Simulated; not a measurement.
# TaC (Fm-3m): Grüneisen parameters

Does TaC (Fm-3m) expand much on heating, by its phonons?

Main program and level: unnamed code; DFT PBEsol, scalar-relativistic, plane waves, PAW; PAW set soft_1.

This is a report of a sequence of runs, with most program output left out.

The database entry behind the starting cell differs from later determinations by our own check (0.1 to 0.3 % short, probably kX units), so it need not match the best structure at ambient conditions.

## 1. The structure

Symmetry: Fm-3m, No. 225, cubic system. The conventional cell has a = 4.440 Å, b = 4.440 Å, c = 4.440 Å, α = 90.00°, β = 90.00°, γ = 90.00°. Nearest to Ta lie 6 C at 2.22 Å. Nearest to C lie 6 Ta at 2.22 Å. Farther neighbours are not listed.

## 2. Response at finite wavevector

The cell comes from relaxations at this level that are not shown. Stability and thermal properties need the whole zone. Linear response on a 4×4×4 q mesh gives force constants as far as a supercell of that size would.

input.yaml reads:

```yaml
crystal:
  lattice:
    - [0.0, 2.2197613522, 2.2197613522]
    - [2.2197613522, 0.0, 2.2197613522]
    - [2.2197613522, 2.2197613522, 0.0]
  atoms:
    - { symbol: Ta, position: [0.0, 0.0, 0.0] }
    - { symbol: C, position: [0.5, 0.5, 0.5] }
kpoints:
  mp_grid: { grid: [16, 16, 16] }
hamiltonian:
  xc: pbesol
  pseudopotentials: { kind: paw, paw: { folder: soft_1 }, xc_functional: pbe }
scf:
  occupations: { method: methfessel_paxton, width: 0.2 }
output:
  eigenvalues: true
phonons:
  method: dfpt
  qmesh: [4, 4, 4]
  temperatures: { t_max: 1000, t_step: 50 }
  qpath:
    path:
      - [[0.0, 0.0, 0.0], [0.5, 0.0, 0.5], [0.625, 0.25, 0.625]]
      - [[0.375, 0.375, 0.75], [0.0, 0.0, 0.0], [0.5, 0.5, 0.5], [0.5, 0.25, 0.75], [0.5, 0.0, 0.5]]
    npoints: 10
```

On the command line:

```bash
$ dft run input.yaml --threads 4 --pin off --max-ram 10240MiB --backend cpu --events-out ev --progress --plain --runs-dir out
```

It took 4.1 min on 4 threads of Intel Xeon Platinum 8375C at 2.90GHz (Ice Lake), shared host; peak memory 3.5 GiB.

Numbers from this step:

```yaml
volume_per_atom: 10.94 Å³
gap_on_the_k_mesh: 0 eV
sum_rule_residual_before_enforcement: 1.79e-4 eV/Å²
lowest_frequency_on_the_path: 0 cm⁻¹
point_group: m-3m
highest_frequency_on_the_path_or_at_a_solved_wavevector: 696.6 cm⁻¹
mean_frequency: 383.4 cm⁻¹
debye_temperature_second_moment: 843 K
logarithmic_mean_frequency: 294.7 cm⁻¹
highest_optical_mode_at_the_zone_centre_no_lo_to_term: 564.9 cm⁻¹
lowest_optical_zone_centre_mode: 564.9 cm⁻¹
lowest_mode_on_the_q_mesh_acoustic_modes_at_gamma_apart: 98.83 cm⁻¹
zero_point_energy_per_atom: 71.3 meV
heat_capacity_at_300_k: 18.19 J/(mol atoms K)
vibrational_entropy_at_300_k: 20.39 J/(mol atoms K)
edges_of_the_widest_gap_between_branches_on_path_and_mesh: 177.6, 564.9 cm⁻¹
```

Frequencies (cm⁻¹) solved at each irreducible wavevector; negative means imaginary. Frequencies by wavevector, by row:

```csv
q in reciprocal lattice units,star,mode 1,mode 2,mode 3,mode 4,mode 5,mode 6
0 0 0,1,0,0,0,564.9,564.9,564.9
0 0 0.25,8,108.5,108.5,167.9,601.3,601.3,649.6
0 0 -0.5,4,98.8,98.8,153.1,637,637,696.6
0 0.25 0.25,6,117.8,117.8,154.7,578.1,578.1,667.5
0 0.25 -0.5,24,138.9,146.4,174,621.6,624.5,644.9
0 0.25 -0.25,12,106,148.5,151.2,582.1,632.2,675.7
0 -0.5 -0.5,3,153.8,153.8,177.6,600.9,600.9,636.1
0.25 -0.5 -0.25,6,141.1,167.4,167.4,605.8,605.8,641.4
```

Symmetry leaves 8 wavevectors to solve. The lowest mode among them, the acoustic zeros apart, lies at q = (0, 0, -0.5) and is real, 98.8 cm⁻¹.

## 3. Relaxing at another volume, volume ratio 0.97

The volume is scaled by 0.97 and held; symmetry leaves nothing to relax, so this is a single point. The modes can then be followed against volume.

input.yaml, the sections that differ from step 2:

```yaml
crystal:
  lattice:
    - [0.0, 2.1973379873, 2.1973379873]
    - [2.1973379873, 0.0, 2.1973379873]
    - [2.1973379873, 2.1973379873, 0.0]
  atoms:
    - { symbol: Ta, position: [0.0, 0.0, 0.0] }
    - { symbol: C, position: [0.5, 0.5, 0.5] }
output:
  forces: true
  stress: true
  eigenvalues: true
  write_density: true
  write_potential: true
  elf: true
  volumetric_format: npy
# kpoints, hamiltonian, scf: as in step 2
# phonons: removed
```

The job ended after 1.4 s (4 threads; peak memory 0.57 GiB; 4.4 s of CPU time).

This step gave:

```yaml
pressure: 11.20 GPa
volume_per_atom: 10.61 Å³
```

Valence density in the ac plane of the conventional cell at fractional y = 0.000, with atoms of Ta and C within 0.2 Å of it. It is the smooth field of the valence electrons, not physical close to the nuclei.

Ten even steps from '0' (0.3 e/Å³) to '9' (4.6 e/Å³), each cell a mean:
```
99400233210169
75100122100036
21000001000001
00000001000000
11000145300001
32101599830012
33102797951123
32101699940023
21000367510012
10000012100000
10000000000000
53000011100014
98300123210159
79511233310279
```
Columns run along a (4.4 Å), rows up along c (4.4 Å), edges of the conventional cell, whose origin can differ from the input's. Atoms in or near the plane, at fractional coordinates: Ta at (0.00, 0.00), Ta at (0.50, 0.50), C at (0.50, 0.00), C at (0.00, 0.50).

ELF in the ac plane of the conventional cell at fractional y = 0.000, with atoms of Ta and C within 0.2 Å of it. It is the smooth field of the valence electrons, not physical close to the nuclei.

Ten even steps from '_' (0.10) to '@' (0.74), each cell a mean:
```
==%%##--##@@==::##@@====@@**
@@%%==::**@@@@@@@@%%==::**@@
++--..::==**######++--..::==
======--::::----::::::--====
@@@@##==..==##%%**::::++%%@@
**%%@@==--%%%%##@@**::##@@##
__**@@==++@@==..##%%--##@@::
::##@@====@@**==%%##--##@@==
@@@@%%==::**@@@@%%==::**@@@@
####++--..::==++--..::==**##
--::::::--==========--::::--
%%**::::++%%@@@@@@##==..==##
##@@**::##@@##**%%@@==--%%%%
..##%%--##@@::__**@@==++@@==
```
Columns run along a (4.4 Å), rows up along c (4.4 Å), edges of the conventional cell, whose origin can differ from the input's. Atoms in or near the plane, at fractional coordinates: Ta at (0.00, 0.00), Ta at (0.50, 0.50), C at (0.50, 0.00), C at (0.00, 0.50).

Electrostatic potential energy in the ac plane of the conventional cell at fractional y = 0.000, with atoms of Ta and C within 0.2 Å of it. With pseudopotentials it is smooth inside the atoms' cores, unlike the true potential.

Ten even steps from '0' (-46 eV) to '9' (18 eV), each cell a mean:
```
01489621489630
24699865799853
67899998999986
89999987899999
78998644579998
35897410258974
03786200047851
14896300148962
57998532469986
89999866789999
78999998999998
45799987899864
02589743589741
00478510378620
```
Columns run along a (4.4 Å; values clipped at the 3rd and 97th percentile), rows up along c (4.4 Å), edges of the conventional cell, whose origin can differ from the input's. Atoms in or near the plane, at fractional coordinates: Ta at (0.00, 0.00), Ta at (0.50, 0.50), C at (0.50, 0.00), C at (0.00, 0.50).

## 4. Phonons at the other volume, volume ratio 0.97

The phonons are repeated at this volume on the same k and q meshes.

input.yaml, the sections that differ from step 3:

```yaml
output:
  eigenvalues: true
phonons:
  method: dfpt
  qmesh: [4, 4, 4]
  temperatures: { t_max: 1000, t_step: 50 }
  qpath:
    path:
      - [[0.0, 0.0, 0.0], [0.5, 0.0, 0.5], [0.625, 0.25, 0.625]]
      - [[0.375, 0.375, 0.75], [0.0, 0.0, 0.0], [0.5, 0.5, 0.5], [0.5, 0.25, 0.75], [0.5, 0.0, 0.5]]
    npoints: 10
# crystal, kpoints, hamiltonian, scf: as in step 3
```

Elapsed: 4.1 min, on 4 threads; peak memory 3.4 GiB.

Numbers from this step:

```yaml
sum_rule_residual_before_enforcement: 1.89e-5 eV/Å²
highest_frequency_on_the_path_or_at_a_solved_wavevector: 725.5 cm⁻¹
mean_frequency: 402.7 cm⁻¹
debye_temperature_second_moment: 884 K
logarithmic_mean_frequency: 310.9 cm⁻¹
highest_optical_mode_at_the_zone_centre_no_lo_to_term: 598.4 cm⁻¹
lowest_optical_zone_centre_mode: 598.4 cm⁻¹
lowest_mode_on_the_q_mesh_acoustic_modes_at_gamma_apart: 110.8 cm⁻¹
zero_point_energy_per_atom: 74.9 meV
heat_capacity_at_300_k: 17.74 J/(mol atoms K)
vibrational_entropy_at_300_k: 19.38 J/(mol atoms K)
edges_of_the_widest_gap_between_branches_on_path_and_mesh: 187.1, 598.4 cm⁻¹
```

Frequencies (cm⁻¹) solved at each irreducible wavevector; negative means imaginary. Frequencies by wavevector, by row:

```csv
q in reciprocal lattice units,star,mode 1,mode 2,mode 3,mode 4,mode 5,mode 6
0 0 0,1,0,0,0,598.4,598.4,598.4
0 0 0.25,8,115.9,115.9,176,632.5,632.5,679.8
0 0 -0.5,4,110.8,110.8,165.3,666.8,666.8,725.5
0 0.25 0.25,6,120.6,120.6,166.3,610.4,610.4,697
0 0.25 -0.5,24,147.3,156,183.2,651.3,654.4,673.6
0 0.25 -0.25,12,118.2,153.2,163.3,613.5,662.1,704.9
0 -0.5 -0.5,3,159.6,159.6,187.1,632.3,632.3,666.5
0.25 -0.5 -0.25,6,152.2,174.6,174.6,636.3,636.3,669.8
```

The highest optical mode at the zone centre (no LO-TO term) is 598.4 cm⁻¹, +33.5 cm⁻¹ against the base run.

## 5. Relaxing at another volume, volume ratio 1.03

The volume is scaled by 1.03 and held; symmetry leaves nothing to relax, so this is a single point. The modes can then be followed against volume.

input.yaml, the sections that differ from step 4:

```yaml
crystal:
  lattice:
    - [0.0, 2.2417406168, 2.2417406168]
    - [2.2417406168, 0.0, 2.2417406168]
    - [2.2417406168, 2.2417406168, 0.0]
  atoms:
    - { symbol: Ta, position: [0.0, 0.0, 0.0] }
    - { symbol: C, position: [0.5, 0.5, 0.5] }
output:
  forces: true
  stress: true
  eigenvalues: true
# kpoints, hamiltonian, scf: as in step 4
# phonons: removed
```

Wall time 1.1 s (4 threads); peak memory 0.57 GiB.

Numbers from this step:

* pressure: -9.586 GPa
* volume per atom: 11.27 Å³

The run ends at a pressure of -9.59 GPa.

## 6. Phonons at the other volume, volume ratio 1.03

Changes to input.yaml since step 5:

```diff
@@ -16,4 +16,11 @@
 output:
-  forces: true
-  stress: true
   eigenvalues: true
+phonons:
+  method: dfpt
+  qmesh: [4, 4, 4]
+  temperatures: { t_max: 1000, t_step: 50 }
+  qpath:
+    path:
+      - [[0.0, 0.0, 0.0], [0.5, 0.0, 0.5], [0.625, 0.25, 0.625]]
+      - [[0.375, 0.375, 0.75], [0.0, 0.0, 0.0], [0.5, 0.5, 0.5], [0.5, 0.25, 0.75], [0.5, 0.0, 0.5]]
+    npoints: 10
```

Elapsed: 4.1 min, on 4 threads; peak memory 3.5 GiB; 15 min of CPU time.

Numbers from this step:

| Property | Result |
| --- | --- |
| sum-rule residual before enforcement | 1.73e-4 eV/Å² |
| highest frequency on the path or at a solved wavevector | 668.7 cm⁻¹ |
| mean frequency | 364.6 cm⁻¹ |
| Debye temperature (second moment) | 804 K |
| logarithmic mean frequency | 278.7 cm⁻¹ |
| highest optical mode at the zone centre (no LO-TO term) | 532.5 cm⁻¹ |
| lowest optical zone-centre mode | 532.5 cm⁻¹ |
| lowest mode on the q mesh (acoustic modes at Γ apart) | 86.59 cm⁻¹ |
| zero-point energy per atom | 67.8 meV |
| heat capacity at 300 K | 18.62 J/(mol atoms K) |
| vibrational entropy at 300 K | 21.46 J/(mol atoms K) |
| edges of the widest gap between branches, on path and mesh | 168, 532.5 cm⁻¹ |

Frequencies (cm⁻¹) solved at each irreducible wavevector; negative means imaginary. Frequencies by wavevector, by row:

```csv
q in reciprocal lattice units,star,mode 1,mode 2,mode 3,mode 4,mode 5,mode 6
0 0 0,1,0,0,0,532.5,532.5,532.5
0 0 0.25,8,101.4,101.4,160.1,571.3,571.3,620.4
0 0 -0.5,4,86.6,86.6,141.1,608.2,608.2,668.6
0 0.25 0.25,6,115,115,143.4,546.8,546.8,638.9
0 0.25 -0.5,24,130.5,136.7,165,592.9,595.6,617.1
0 0.25 -0.25,12,93.7,139.2,143.6,551.8,603.3,647.5
0 -0.5 -0.5,3,148,148,168,570.6,570.6,607
0.25 -0.5 -0.25,6,130.2,159.9,159.9,576.3,576.3,613.9
```

The highest optical mode at the zone centre (no LO-TO term) is 532.5 cm⁻¹, -32.4 cm⁻¹ against the base run.

## 7. Grüneisen parameters

The Grüneisen parameter of a mode is minus the logarithmic change of its frequency with volume, −d ln ω / d ln V; weighted by heat capacity it gives the expansion.

Numbers from this step:

```
bulk modulus : 346.3 GPa
```

Phonon branches along the path, in cm⁻¹:

```csv
point,branch 1,branch 2,branch 3,branch 4,branch 5,branch 6
Γ,0,0,0,565,565,565
halfway,118,118,155,578,578,668
X,154,154,178,601,601,636
halfway,152,163,175,609,611,626
U,142,169,169,606,625,636
jump to K,142,169,169,606,625,636
halfway,107,130,158,579,618,668
Γ,0,0,0,565,565,565
halfway,108,108,168,601,601,650
L,99,99,153,637,637,697
halfway,123,139,168,620,626,664
W,141,167,167,606,606,641
halfway,152,165,173,607,620,622
X,154,154,178,601,601,636
```

The same for volume x 0.97:

```csv
point,branch 1,branch 2,branch 3,branch 4,branch 5,branch 6
Γ,0,0,0,598,598,598
X,160,160,187,632,632,666
U,150,177,178,636,655,665
K,150,177,178,636,655,665
Γ,0,0,0,598,598,598
L,111,111,165,667,667,726
W,152,175,175,636,636,670
X,160,160,187,632,632,666
```

The same for volume x 1.03:

```csv
point,branch 1,branch 2,branch 3,branch 4,branch 5,branch 6
Γ,0,0,0,532,532,532
X,148,148,168,571,571,607
U,133,160,161,577,596,607
K,133,160,161,577,596,607
Γ,0,0,0,532,532,532
L,87,87,141,608,608,669
W,130,160,160,576,576,614
X,148,148,168,571,571,607
```

Mode Grueneisen parameter -dln(w)/dln(V), modes matched by rank; at Γ the acoustic branches take the value of a neighbouring point of the path. Mode grüneisen parameters along the path, in :

```csv
point,branch 1,branch 2,branch 3,branch 4,branch 5,branch 6
Γ,0.40,0.40,1.86,1.94,1.94,1.94
halfway,0.79,0.79,2.47,1.83,1.83,1.45
X,1.26,1.26,1.79,1.71,1.71,1.56
halfway,1.48,1.41,1.72,1.65,1.64,1.57
U,2.06,1.69,1.67,1.62,1.55,1.52
jump to K,2.06,1.69,1.67,1.62,1.55,1.52
halfway,3.35,0.80,2.23,1.82,1.62,1.45
Γ,0.37,2.04,1.41,1.94,1.94,1.94
halfway,2.23,2.23,1.58,1.70,1.70,1.52
L,4.11,4.11,2.64,1.53,1.53,1.36
halfway,2.93,2.23,1.96,1.58,1.54,1.42
W,2.60,1.47,1.47,1.65,1.65,1.45
halfway,1.88,1.30,1.68,1.67,1.59,1.56
X,1.26,1.26,1.79,1.71,1.71,1.56
```

(dS/dlnV)/C_V. Thermodynamic Grueneisen parameter against temperature:

```csv
temperature (K),thermodynamic Grueneisen parameter
50,2.16
100,2.08
150,2.03
200,1.98
250,1.93
300,1.90
350,1.88
400,1.87
450,1.86
500,1.85
550,1.85
600,1.84
650,1.84
700,1.84
750,1.84
800,1.83
850,1.83
900,1.83
950,1.83
1000,1.83
```

Gamma C_V/(B V) at the static volume. Table of volume expansion by temperature:

```csv
temperature (K),volume expansion (1e-6/K)
50,3.62
100,8.25
150,10.5
200,12.4
250,13.9
300,15.2
350,16.1
400,16.8
450,17.4
500,17.8
550,18.1
600,18.4
650,18.6
700,18.8
750,18.9
800,19.0
850,19.1
900,19.2
950,19.3
1000,19.3
```

## 8. Summary of results

```
bulk modulus                               : 346 GPa
thermodynamic Grüneisen parameter at 300 K : 1.903
volume expansion at 300 K, estimated       : 15.17 × 10⁻⁶ K⁻¹
```

**Reading.** By this estimate the volume grows by 15.2 × 10⁻⁶ per kelvin at 300 K. The highest optical mode at Γ goes from 598 to 532 cm⁻¹ as the cell grows, a Grüneisen parameter of 1.94. Mode parameters on the path run from 0.37 to 4.1, with a median of 1.6. Branches are matched by rank, so values near crossings are rough. The expansion is the Grüneisen estimate at the static volume, with the static bulk modulus. With no gap, or one that is small against the smearing, the frequencies hang on the k mesh and the smearing, most of all near Kohn anomalies. The phonon runs are without spin polarisation, although the cell has an odd electron count. Spin-orbit coupling is left out, which can matter for the heavy elements here. The PAW files were made for PBE and serve the other functionals too.

[Logs are printed without paths, hosts, clocks, repeated set-up lines and the standing remarks that a program may print on its own settings, such as how far it seeks lower states.]

[Hosts, paths, dates, database ids (printed as entryN), source tags and the programs' standing remarks are cut or masked in the printed files.]
